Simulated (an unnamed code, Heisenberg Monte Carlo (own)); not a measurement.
**KCoF3: the spin model worked by hand**

Given the computed couplings of KCoF3, work out by hand what they imply, and check the program's own numbers.

Main program and level: unnamed code; PBEsol with U = 2.1 eV on Co d; plane-wave spin-polarised DFT, collinear, default PAW files, exchange couplings from one run's states.

In doubt: couplings from runs with rigid moments are approximate, which bears on exchange couplings and what follows from them.

### Step 1. The structure

The structure is cubic, space group Pm-3m (No. 221). Conventional cell: a = 4.071 Å, b = 4.071 Å, c = 4.071 Å, α = 90.00°, β = 90.00°, γ = 90.00°. Nearest to K lie 12 F at 2.88 Å. Nearest to Co lie 6 F at 2.04 Å. Nearest to F lie 2 Co at 2.04 Å and 4 K at 2.88 Å. Farther neighbours and most contacts between anions are not listed.

### Step 2. What the run gave

Contents of input.yaml:

```yaml
crystal:
  lattice:
    - [8.142, 0.0, 0.0]
    - [4.071, 4.071, 0.0]
    - [4.071, 0.0, 4.071]
  atoms:
    - { symbol: K, position: [0.0, 0.0, 0.0] }
    - { symbol: K, position: [0.5, 0.0, 0.0] }
    - { symbol: Co, position: [0.75, 0.5, 0.5], spin: 2.5 }
    - { symbol: Co, position: [0.25, 0.5, 0.5], spin: -2.5 }
    - { symbol: F, position: [0.5, 0.5, 0.5] }
    - { symbol: F, position: [0.0, 0.5, 0.5] }
    - { symbol: F, position: [0.0, 0.0, 0.5] }
    - { symbol: F, position: [0.5, 0.0, 0.5] }
    - { symbol: F, position: [0.0, 0.5, 0.0] }
    - { symbol: F, position: [0.5, 0.5, 0.0] }
magnetization:
  spin_polarized: true
kpoints:
  mp_grid: { grid: [4, 8, 8] }
  band_path:
    path:
      - [0.0, 0.0, 0.0]
      - [0.0, 0.5, 0.0]
      - [0.25, 0.625, 0.25]
      - [0.75, 0.75, 0.375]
      - [0.0, 0.0, 0.0]
      - [0.5, 0.5, 0.5]
      - [0.5, 0.75, 0.25]
    npoints: 11
hamiltonian:
  xc: pbesol
  hubbard:
    sites: [{ species: Co, l: d, u_eff: 2.1, starting_ns: occupation_matrices }]
    projectors: ortho-atomic
scf:
  occupations: { method: fermi_dirac, width: 0.1 }
  lower_state_search: "off"
output:
  write_bands: true
  eigenstates:
    nscf_kmesh: { grid: [4, 8, 8] }
    top_band: c94
    exchange_couplings: { magnetic: [{ species: Co }], moments: constrained }
checkpoint:
  read: ground.run
```

Run with:

```
> dft run input.yaml --threads 4 --pin off --max-ram 8192MiB --backend cpu --events-out ev --progress --plain --runs-dir out
```

Numbers of over 12 decimals in the logs are rounded to 6 here.

Output:

```text
[...]
k-point 0 ↑: bands = [... 43 lower, 4.4762, 4.4762, 5.8279, 5.8279, 8.0586, 9.3488, 9.3488, 9.5004, ... 9 higher]
  k-point 1 ↑: bands = [... 43 lower, 4.4749, 4.5590, 5.8096, 5.8146, 8.0616, 9.2412, 9.3494, 9.7912, ... 9 higher]
  k-point 2 ↑: bands = [... 43 lower, 4.4733, 4.5684, 5.7752, 5.8051, 8.0744, 9.0076, 9.3509, 10.5841, ... 9 higher]
  k-point 77 ↓: bands = [... 43 lower, 4.7610, 4.7811, 5.6928, 5.7598, 8.0719, 9.0931, 9.1117, 11.8259, ... 9 higher]
Occupation matrices written to <dir>
[key lines of the parts left out:]
SCF converged after 11 iterations
Magnetization: -0.0000 μB (47.0000 up, 47.0000 down)
Free energy (F): -18024.700908 eV
Fermi energy:    6.961930 eV
```

Elapsed: 24 min, on 4 threads of Arm Neoverse N1, shared host; peak memory 2.7 GiB.

This run about the antiferromagnetic state, at constrained moments, gave the couplings below. The convention is E = −Σ J_ij e_i·e_j over ordered pairs of unit vectors, so every pair counts twice and J > 0 favours parallel moments. The Co atoms that carry the moments see the same couplings, so one of them stands for all; s is +1 for neighbours whose moment is parallel in this state and −1 for opposed ones.

```csv
distance (Å),neighbours z,s,J (meV)
4.07,6,-1,-6.68
5.76,12,+1,-0.0502
```

Shells beyond 5.76 Å are left out: from this cut on the running sum stays, over the next shells, within 2.5 % of the sum out to 10.0 Å, so closeness to the program's value is partly built in; the exercise shows the formula.

### Step 3. The molecular field

Replace the neighbours of one spin by their thermal mean, ⟨e_j⟩ = s_j m ẑ. Since each pair enters the energy twice, the spin feels E = −h e_z with h = 2 J₀ m and J₀ = Σ z s J. A classical unit vector in this field has m = L(h/k_BT), and the Langevin function starts as L(x) ≈ x/3. A solution with m ≠ 0 first appears where 2 J₀/(3 k_BT) = 1.

| distance (Å) | z × s × J | term (meV) | running J₀ (meV) | 2 J₀/3k_B (K) |
| --- | --- | --- | --- | --- |
| 4.07 | 6 × (-1) × (-6.68) | 40.1 | 40.1 | 310 |
| 5.76 | 12 × (+1) × (-0.0502) | -0.602 | 39.5 | 305 |

With k_B = 0.08617 meV/K: T = 2 × 39.48 / (3 × 0.08617) = 305 K. The program, summing all shells, gives 311 K.

### Step 4. A check against total energies

The energy of a collinear order is −Σ z s J a spin, with the signs s of that order. Summed by program over every pair out to 10.0 Å, against the free energies of self-consistent runs at a smearing of 0.1 eV (meV a magnetic atom, above «antiferro q=(1/2,1/2,1/2) +−»; q in fractions of the reciprocal vectors of the smallest cell):

| typed order | from the couplings | self-consistent | largest moment (μB) |
| --- | --- | --- | --- |
| antiferro q=(0,1/2,1/2) +− | 25.9 | 27.7 | 2.56 |
| antiferro q=(0,0,1/2) +− | 52.7 | 58.0 | 2.58 |
| ferro + | 80.2 | 90.4 | 2.60 |

### Step 5. Summary of results

```yaml
j0_from_the_table: 39.5 meV
mean_field_temperature_by_hand: 305 K
mean_field_temperature_of_the_program: 311 K
```

**Reading.** The table gives J₀ = 39.5 meV and a mean-field temperature of 305 K, 1.7 % from the program's value. Summed by distance, the neighbours at 4.07 Å support the order most, with 40.1 meV. The couplings miss the energies of the other orders by up to 11 %; leaving out the last 1 Å of pairs moves the sums by up to 0.0127 meV. Fluctuations lower the estimate: 207 K by Tyablikov, 212 K by Monte Carlo (own code), smoothed heat-capacity peak and 233 K by its susceptibility peak, against 311 K in mean field.

**Limits.** In sibling runs with other settings (the kind of rotation and the Hubbard U; 7 of 7 at rigid moments) the mean-field temperature, where this order stays the lowest by its couplings, runs from 120 to 377 K. This exercise is set only for crystals whose listed pairs give the program's mean-field value within 4 %, so that agreement is no test of the method. Temperatures are for classical spins of fixed length. The cell is a database entry; whether it is the phase that this substance takes at low temperature was not checked, so the results belong to this structure alone. The program's own search for lower states was off in the run that this rests on.

[Logs and program files are shortened in this print: banners, set-up blocks, solver, clock and traceback lines can be left out without a mark of their own.]

[Logs are printed without paths, hosts, clocks, repeated set-up lines and the standing remarks that a program may print on its own settings, such as how far it seeks lower states.]

[Hosts, paths, dates, database ids (printed as entryN), source tags and the programs' standing remarks are cut or masked in the printed files.]

[Where a cell is said to come from a database of computed structures, the database is the Materials Project.]
